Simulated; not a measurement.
# Optical spectrum of VO2 (model structure), level by level, part 2 of 2

Settings are changed, step by step, from a base run on VO2 (model structure). The structure is a model built here, which may or may not match a known phase.

DFT, PBE+U, plane-wave PAW, default files, scalar-relativistic, independent-particle optical response without local fields.

So far. Step 4 (Coarser mesh, 8×8×1): The static polarisability stays at 2.87 Å, the least direct gap goes from 1.57 to 1.61 eV, the onset goes from 1.57 to 1.61 eV and the strongest peak stays at 6.21 eV, in 38 % of the base run's time.

## Step 6: A changed input

In this try the input is made faulty on purpose, to show what that does.

File input.yaml:

```yaml
crystal:
  lattice:
    - [2.9199336667, -0.080128057, 0.0]
    - [-1.5293597606, 2.6489288151, 0.0]
    - [0.0, 0.0, 16.9]
  atoms:
    - { symbol: V, position: [0.3333333333, 0.6666666667, 0.5], spin: 2.0 }
    - { symbol: O, position: [-0.0184617946, -0.0092308973, 0.5563126801] }
    - { symbol: O, position: [0.6851284613, 0.3425642306, 0.4436873199] }
magnetization:
  spin_polarized: true
kpoints:
  mp_grid: { grid: [11, 11, 1] }
scf:
  occupations: { method: gaussian, width: 0.02 }
  max_iter: 60
hamiltonian:
  xc: pbe
  pseudopotentials: { kind: paw }
  hubbard: [{ species: V, l: d, u_eff: 3.25 }]
output:
  optics:
    e_range: [0, 10]
    de: 0.05
    sigma: 0.05
    nscf_kmesh: { grid: [20, 20, 1] }
    bands: { spectra_wanted_up_to: 10 }
    scissors: -12.0
```

On the command line:

```
dft run input.yaml --threads 4 --pin off --max-ram 8192MiB --backend cpu --events-out ev --progress --plain --runs-dir out
```

Numbers of over 12 decimals in the logs are rounded to 6 here.

Log:

```text
V: projections on atomic orbitals take those of the free atom [Ne] 3s2 3p6 3d3 4s2, of charge +0.00 (hamiltonian.pseudopotentials.projection_atoms); the dataset's partial waves leave at most 5.8e-7 of an orbital's norm unspanned inside its sphere
O: projections on atomic orbitals take those of the free atom [He] 2s2 2p4, of charge +0.00 (hamiltonian.pseudopotentials.projection_atoms); the dataset's partial waves leave at most 1.9e-8 of an orbital's norm unspanned inside its sphere
Engine: dft, x86_64-unknown-linux-gnu
Pseudopotentials: kind: paw
Pseudopotential: V, paw, valence charge 13, recommended cutoff 420 eV (normal), V.paw
Pseudopotential: O, paw, valence charge 6, recommended cutoff 420 eV (normal), O.paw
Functional definition: PBE
  parameter kappa = 0.804
  parameter beta = 0.066725
  exchange = pbe_x(kappa = kappa, mu = beta*pi^2/3)
  correlation = pbe_c(beta = beta)
Crystal: 3 atoms, lattice volume = 128.645 Å³
Basis set: ecut = 420 eV, 2501 PW (Γ)
Bands: 18, of which v1, the nominal top of the filled ones, is band 13 counted from 1 (12 counted from 0)
Symmetry: 4 space group operations
Space group: C2/m (ITA 12), of the structure as read, at distance tolerance 5.0e-5 Å
Magnetic group: BNS 12.58 (UNI 65), of the structure as read, at distance tolerance 5.0e-5 Å
k-points: 36 of 121
Non-local potential: V, projectors of the file, l = 0: 3, l = 1: 2, l = 2: 3, l = 3: 1
Non-local potential: O, projectors of the file, l = 0: 2, l = 1: 2, l = 2: 1
PAW form: soft (Blöchl's): semilocal exchange-correlation on the pseudo side does not see the compensation charge
PAW one-centre angular grid: V, 590 points (default); XC on 64 Gauss nodes
PAW one-centre angular grid: O, 110 points (default); XC on 64 Gauss nodes
Initial density: superposition of atomic densities (neutral atoms: chi_scale 0, normalization atom)
Starting moments: Σ|m| = 2 μB on 1 of 3 sites
Initial wavefunctions: pseudopotential atomic-orbital guess
Functional: x = pbe(κ = 0.804, μ = 0.219515), c = pbe(β = 0.066725)
SCF iter   1: F=—  HF=-4049.562018 eV  |F-HF|=—  |Δ(HF+E_count)|=         —  Δρ=7.76e-2 (↑7.76e-2 ↓5.45e-2)  dr2=2.01e1  dr2_m=9.42e-1  M=1.000 μB ∫|m|=1.223 μB  β_m=0.30  ethr=3.10e-3  ⟨swp⟩=8.1  Hψ=7778  notcnv=0
preconditioner: auto → none  [metal: Δε(μ)=0.014 eV  Ē_g=13.792 eV  σ=0.020 eV  W_gap=0.37  n_scr=10 (ndim 8)  ℏωp=13.5 eV  f_vac=0.698  D(μ)=1.92/eV (n_scr^D=8)  sad-step TF]
SCF iter   2: F=—  HF=-4045.578800 eV  |F-HF|=—  |Δ(HF+E_count)|=    3.98e0  Δρ=2.09e-2 (↑2.09e-2 ↓2.07e-2)  dr2=1.03e0  dr2_m=2.61e-1  M=1.000 μB ∫|m|=1.596 μB  β_m=0.30  ethr=3.10e-3  ⟨swp⟩=3.4  Hψ=3778  notcnv=0  defer=65
[...]
NSCF: frozen V_eff on 111 k-points
WARN: output.optics: the band pass at 55 bands failed: optics analysis refused: output.optics.scissors = -12 eV cannot be applied: the least direct gap is 1.571543 eV, at k = (0.000000, 0.200000, 0.000000) in fractional coordinates (k-point 4, solve channel 0, both counted from 0), and the shift would move that transition to zero photon energy or below. Give a shift above -1.571543 eV, or none. The run goes on with spectra that are summed over 18 bands without it; where that sum gives spectra that were to be completed, the notice optics_band_completion says what they give
NSCF: frozen V_eff on 111 k-points
WARN: output.optics: not made: optics analysis refused: output.optics.scissors = -12 eV cannot be applied: the least direct gap is 1.571543 eV, at k = (0.000000, 0.200000, 0.000000) in fractional coordinates (k-point 4, solve channel 0, both counted from 0), and the shift would move that transition to zero photon energy or below. Give a shift above -1.571543 eV, or none. The run goes on to what it still can, and will not end as completed
SCF converged after 29 iterations
Magnetization: 1.0000 μB (13.0000 up, 12.0000 down)
Absolute magnetization: 1.2104 μB (∫|ρ↑−ρ↓|, with the PAW one-centre terms)
Spin contamination: 0.0134 ħ² per cell (⟨S²⟩ above its minimum at these occupations)
Per-site moments (μB) at R_I (Å): [(0.832716, 0.772600), (-0.046244, 0.772600), (-0.046244, 0.772600)]
Free energy (F): -4046.113017 eV
Harris-Foulkes:  -4046.113017 eV  (|F-HF|=1.82e-12)
Internal energy: -4046.113017 eV  (E = F + TS)
E sigma→0 (E₀):  -4046.113017 eV
Fermi energy:    -3.014510 eV
--- Per-component energies (eV) ---
  E_band       = -559.206073
  E_kinetic    = 683.236907
  E_local      = -16313.683396  (includes V_loc(G=0)·N_el)
  E_nonlocal   = 45.508064
  E_hartree    = 7820.579366
  E_xc         = -277.428996
  E_vxc        = -352.774062  (∫ρ·V_xc dr)
  E_hubbard    = 2.577352  (on-site DFT+U / exact-exchange correction)
  E_vhub       = 0.042150  (the Hubbard potential's part of the band-sum identity)
  E_paw        = -1425.100318  (= ΣΔE_a)
  E_vpaw       = -262.699562  (= ΣTr[D̂ρ^β])
  E_aug_tail   = 0.005117  (compensation charges beyond the density's cutoff)
  E_ewald      = 5418.192885
  E_smearing   = -0.000000  (= −TS)
  E_closure    = -0.000000  (closes the sum)
  Σ components = -4046.113017   (vs F -4046.113017, Δ=0.00e0)
--- Band table (eV; the first three rows and the last of 72) ---
  k-point 0 ↑: bands = [... 9 lower, -4.9449, -4.5957, -4.4955, -4.4507, -2.4371, -1.2535, 1.3417, 1.4202, ... 1 higher]
  k-point 1 ↑: bands = [... 9 lower, -5.2833, -4.8339, -4.7580, -3.9531, -2.2759, -1.2644, 1.1542, 1.3234, ... 1 higher]
  k-point 2 ↑: bands = [... 9 lower, -6.1915, -5.3505, -4.4661, -3.6256, -2.0557, -1.2889, 0.6763, 1.2299, ... 1 higher]
  k-point 35 ↓: bands = [... 9 lower, -6.3309, -6.0470, -5.1675, -0.8224, -0.7995, -0.1382, 1.4943, 1.6034, ... 1 higher]
Occupation matrices written to <dir>
Error: optics analysis refused: output.optics.scissors = -12 eV cannot be applied: the least direct gap is 1.571543 eV, at k = (0.000000, 0.200000, 0.000000) in fractional coordinates (k-point 4, solve channel 0, both counted from 0), and the shift would move that transition to zero photon energy or below. Give a shift above -1.571543 eV, or none
```

It took 29 s on 4 threads of AMD EPYC 7R13 (Zen 3), shared host; peak memory 1.1 GiB.

In the SCF lines HF is the Harris–Foulkes energy and dr2 the Hartree energy of the density residual, in eV; the loop may stop once dr2 is under the threshold and the program's other checks hold. Hψ counts applications of the Hamiltonian.

The run ended with an error after its SCF cycle had converged; no result of it is taken.

The program's message: “Error: optics analysis refused: output.optics.scissors = -12 eV cannot be applied: the least direct gap is 1.571543 eV, at k = (0.000000, 0.200000, 0.000000) in fractional coordinates (k-point 4, solv …”

The fault put into the input: a negative scissors shift larger than the direct gap (output.optics.scissors = -12.0).

The cure is to go back to the base run's input.

## Step 7: Functional LDA

Another local or semilocal functional on the same cell shows how much of the result is the choice of functional.

This step: DFT, LDA+U, plane-wave PAW, default files, scalar-relativistic, independent-particle optical response without local fields.

Edit input.yaml of step 6 so:

```diff
@@ -15,5 +15,4 @@
   occupations: { method: gaussian, width: 0.02 }
-  max_iter: 60
 hamiltonian:
-  xc: pbe
+  xc: lda
   pseudopotentials: { kind: paw }
@@ -27,2 +26 @@
     bands: { spectra_wanted_up_to: 10 }
-    scissors: -12.0
```

Log:

```text
[...]
Crystal: 3 atoms, lattice volume = 128.645 Å³
Basis set: ecut = 420 eV, 2501 PW (Γ)
Bands: 18, of which v1, the nominal top of the filled ones, is band 13 counted from 1 (12 counted from 0)
[...]
k-points: 36 of 121
[...]
SCF 1 converged in 30 iterations: F = -3969.462903 eV  dr2 = 4.30e-14
[...]
k-points: 61 of 121
[...]
SCF converged after 30 iterations
Magnetization: 1.0000 μB (13.0000 up, 12.0000 down)
[...]
Free energy (F): -3969.462903 eV
[...]
Fermi energy:    -3.342271 eV
[...]
(head of the table of spectra)
# eps_inf(xx yy zz) = 3.363457 2.938947 1.965301
# eps_inf_bands = all
# eps_inf_summed_bands(xx yy zz) = 3.240401 2.811878 1.816901
# eps_inf_completed(xx yy zz) = 3.363457 2.938947 1.965301
# k_sum = mesh_cells
# eps2_relative_error = 0.0008
# eps_inf_relative_error = 0.0042
# f_sum_n_eff(xx yy zz) = 8.932857 8.669045 7.336952 of n_electrons = 25.000000
# f_sum_n_eff_momentum_only(xx yy zz) = 7.047704 6.961109 5.816156
# n_bands = 24
# n_bands_set_by = photon_energy
# valid_up_to_ev = 12.394242
# evaluated_top_ev = 80.550000
# all_electron_strengths = true
# band_completion = completed
# lanczos_steps = 24
# wanted_up_to_ev = 10.000000
# change_inside_cells = 0.0047 (estimated)
```

Run time: 83 s. Hardware: 4 threads; peak memory 1.8 GiB; 5.3 min of CPU time.

Numbers from this step:

```
absolute magnetization                                : 1.222 μB
site moments                                          : 0.8348, -0.04977, -0.04977 μB
static polarisability along x                         : 3.179 Å
onset (0.5 % absorbance, or the direct gap if higher) : 1.286 eV
strongest absorbance peak                             : 6.236 eV
peak absorbance                                       : 17.45 %
least direct gap on the mesh                          : 1.286 eV
spectra valid up to                                   : 12.39 eV
electrons in the f-sum                                : 8.933
```

The absorbance of the free sheet, E ∥ x has structure finer than the step of the table below, so its rows give means over 0.25 eV, whole bins alone (the curve runs from 0 to 9.4 eV). Peaks (eV: height): base run 2.300: 4.58, 3.800: 7.23, 4.350: 10.4, 4.900: 14.8, 5.600: 14.3, 6.200: 16.2, 6.950: 13.8; functional LDA 2.000: 4.39, 3.700: 7.73, 4.250: 9.83, 4.900: 12.6, 5.600: 15.0, 6.250: 17.3, 7.000: 15.0.

The runs together, line E ∥ x. Table of absorbance of the free sheet, E ∥ x by photon energy; means over each step:

| photon energy (eV) | base run (%) | functional LDA (%) |
| --- | --- | --- |
| 1.00 | 0 | 2.4e-5 |
| 1.25 | 0 | 0.952 |
| 1.50 | 0.631 | 1.55 |
| 1.75 | 1.76 | 0.865 |
| 2.00 | 0.904 | 3.52 |
| 2.25 | 3.26 | 3.28 |
| 2.50 | 3.55 | 1.79 |
| 2.75 | 1.90 | 1.57 |
| 3.00 | 2.20 | 2.37 |
| 3.25 | 3.00 | 3.25 |
| 3.50 | 4.63 | 5.84 |
| 3.75 | 6.67 | 6.78 |
| 4.00 | 5.55 | 5.54 |
| 4.25 | 7.86 | 8.88 |
| 4.50 | 8.34 | 7.70 |
| 4.75 | 9.01 | 9.86 |
| 5.00 | 11.4 | 10.6 |
| 5.25 | 10.4 | 9.19 |
| 5.50 | 12.7 | 12.5 |
| 5.75 | 12.1 | 12.4 |
| 6.00 | 12.3 | 12.2 |
| 6.25 | 14.9 | 15.4 |
| 6.50 | 11.6 | 10.7 |
| 6.75 | 12.6 | 11.5 |
| 7.00 | 12.0 | 13.3 |
| 7.25 | 9.13 | 9.29 |
| 7.50 | 7.35 | 7.18 |
| 7.75 | 6.21 | 6.45 |
| 8.00 | 5.48 | 5.21 |
| 8.25 | 4.15 | 4.26 |
| 8.50 | 3.64 | 3.83 |
| 8.75 | 4.15 | 4.32 |
| 9.00 | 4.36 | 4.07 |
| 9.25 | 4.73 | 4.99 |

The static polarisability goes from 2.87 to 3.18 Å, the least direct gap goes from 1.57 to 1.29 eV, the onset goes from 1.57 to 1.29 eV and the strongest peak goes from 6.21 to 6.24 eV, at about the same cost.

## Step 8: Functional PBEsol

Against step 3, at the same geometry, the functional changes.

This step: DFT, PBEsol+U, plane-wave PAW, default files, scalar-relativistic, independent-particle optical response without local fields.

Edit input.yaml of step 7 so:

```diff
@@ -16,3 +16,3 @@
 hamiltonian:
-  xc: lda
+  xc: pbesol
   pseudopotentials: { kind: paw }
```

Total energies of two functionals don't compare.

Log:

```text
[...]
Crystal: 3 atoms, lattice volume = 128.645 Å³
Basis set: ecut = 420 eV, 2501 PW (Γ)
Bands: 18, of which v1, the nominal top of the filled ones, is band 13 counted from 1 (12 counted from 0)
[...]
k-points: 36 of 121
[...]
SCF 1 converged in 22 iterations: F = -4005.686504 eV  dr2 = 7.77e-13
[...]
k-points: 61 of 121
[...]
SCF converged after 22 iterations
Magnetization: 1.0000 μB (13.0000 up, 12.0000 down)
[...]
Free energy (F): -4005.686504 eV
[...]
Fermi energy:    -3.069695 eV
[...]
(head of the table of spectra)
# eps_inf(xx yy zz) = 3.231328 2.842282 1.949557
# eps_inf_bands = all
# eps_inf_summed_bands(xx yy zz) = 3.105418 2.712209 1.799149
# eps_inf_completed(xx yy zz) = 3.231328 2.842282 1.949557
# k_sum = mesh_cells
# eps2_relative_error = 0.0008
# eps_inf_relative_error = 0.0042
# f_sum_n_eff(xx yy zz) = 8.838628 8.568440 7.279463 of n_electrons = 25.000000
# f_sum_n_eff_momentum_only(xx yy zz) = 6.922101 6.831484 5.720577
# n_bands = 24
# n_bands_set_by = photon_energy
# valid_up_to_ev = 12.292394
# evaluated_top_ev = 80.750000
# all_electron_strengths = true
# band_completion = completed
# lanczos_steps = 24
# wanted_up_to_ev = 10.000000
# change_inside_cells = 0.0049 (estimated)
```

Wall time 82 s (4 threads); peak memory 1.8 GiB.

Read-outs, printed or worked out from the files:

* absolute magnetization: 1.232 μB
* site moments: 0.8358, -0.05166, -0.05166 μB
* static polarisability along x: 3.001 Å
* onset (0.5 % absorbance, or the direct gap if higher): 1.432 eV
* strongest absorbance peak: 6.262 eV
* peak absorbance: 17.13 %
* least direct gap on the mesh: 1.432 eV
* spectra valid up to: 12.29 eV
* electrons in the f-sum: 8.839

The absorbance of the free sheet, E ∥ x has structure finer than the step of the table below, so its rows give means over 0.25 eV, whole bins alone (the curve runs from 0 to 9.4 eV). Peaks (eV: height): base run 2.300: 4.58, 3.800: 7.23, 4.350: 10.4, 4.900: 14.8, 5.600: 14.3, 6.200: 16.2, 6.950: 13.8; functional PBEsol 2.150: 4.68, 3.800: 7.71, 4.400: 10.6, 4.900: 14.0, 5.650: 14.3, 6.250: 17.1, 7.000: 15.0.

The runs together, line E ∥ x. Table of absorbance of the free sheet, E ∥ x by photon energy; means over each step:

| photon energy (eV) | base run (%) | functional PBEsol (%) |
| --- | --- | --- |
| 1.00 | 0 | 0 |
| 1.25 | 0 | 0.0407 |
| 1.50 | 0.631 | 1.74 |
| 1.75 | 1.76 | 1.16 |
| 2.00 | 0.904 | 1.56 |
| 2.25 | 3.26 | 3.93 |
| 2.50 | 3.55 | 2.77 |
| 2.75 | 1.90 | 1.64 |
| 3.00 | 2.20 | 2.21 |
| 3.25 | 3.00 | 3.06 |
| 3.50 | 4.63 | 4.92 |
| 3.75 | 6.67 | 6.90 |
| 4.00 | 5.55 | 5.45 |
| 4.25 | 7.86 | 7.72 |
| 4.50 | 8.34 | 8.57 |
| 4.75 | 9.01 | 9.15 |
| 5.00 | 11.4 | 11.1 |
| 5.25 | 10.4 | 9.68 |
| 5.50 | 12.7 | 12.1 |
| 5.75 | 12.1 | 12.5 |
| 6.00 | 12.3 | 12.0 |
| 6.25 | 14.9 | 15.2 |
| 6.50 | 11.6 | 11.4 |
| 6.75 | 12.6 | 11.5 |
| 7.00 | 12.0 | 13.3 |
| 7.25 | 9.13 | 9.47 |
| 7.50 | 7.35 | 7.21 |
| 7.75 | 6.21 | 6.76 |
| 8.00 | 5.48 | 5.39 |
| 8.25 | 4.15 | 4.54 |
| 8.50 | 3.64 | 3.71 |
| 8.75 | 4.15 | 4.15 |
| 9.00 | 4.36 | 4.26 |
| 9.25 | 4.73 | 4.96 |

The static polarisability goes from 2.87 to 3.00 Å, the least direct gap goes from 1.57 to 1.43 eV, the onset goes from 1.57 to 1.43 eV and the strongest peak goes from 6.21 to 6.26 eV, at about the same cost.

## Step 9: Runs side by side

Missteps, static runs and runs along another axis are left out of this table.

Times are for 4 threads of AMD EPYC 7R13 (Zen 3), shared host. Results by setting:

| no. | run | static polarisability along x (Å) | strongest absorbance peak (eV) | onset (0.5 % absorbance, or the direct gap if higher) (eV) | time | memory (GiB) |
| --- | --- | --- | --- | --- | --- | --- |
| 1 | spectrum | 2.867 | 6.214 | 1.572 | 85 s | 1.8 |
| 2 | coarser mesh, 8×8×1 | 2.868 | 6.214 | 1.615 | 32 s | 0.92 |
| 3 | biaxial strain, x +2.0 %, y +2.0 % | 2.943 | 4.549 | 1.583 | 86 s | 1.6 |
| 4 | functional LDA | 3.179 | 6.236 | 1.286 | 83 s | 1.8 |
| 5 | functional PBEsol | 3.001 | 6.262 | 1.432 | 82 s | 1.8 |

## Step 10: Results

| Property | Result |
| --- | --- |
| static polarisability along x | 2.87 Å |
| onset (0.5 % absorbance, or the direct gap if higher) | 1.57 eV |
| strongest absorbance peak | 6.21 eV |
| peak absorbance | 16.3 % |

The static polarisability, missteps apart, moves most in “functional LDA” (+11 %), “functional PBEsol” (+5 %) and “biaxial strain, x +2.0 %, y +2.0 %” (+3 %). It changes by under 1 % in “coarser mesh, 8×8×1”. Lines 0.05 eV wide carry a tail of absorption under the direct gap, past the threshold already at 1.52 eV. Across the runs of step 9 the static polarisability along x runs from 2.87 Å (spectrum) to 3.18 Å (functional LDA), while the wall time spans a factor of 2.7. Excitons and phonon-assisted transitions are missing, and so are local fields. In the base run ε includes the program's bounded estimate of what the bands above those summed add. The magnetic state comes from one start and need not be the lowest. In the base run the cell is 16.9 Å high, and the in-plane polarisability is (ε − 1) times that height over 4π; a run in another cell uses its own height.

[Logs are printed without paths, hosts, clocks, repeated set-up lines and the standing remarks that a program may print on its own settings, such as how far it seeks lower states.]

[Hosts, paths, dates, database ids (printed as entryN), source tags and the programs' standing remarks are cut or masked in the printed files.]
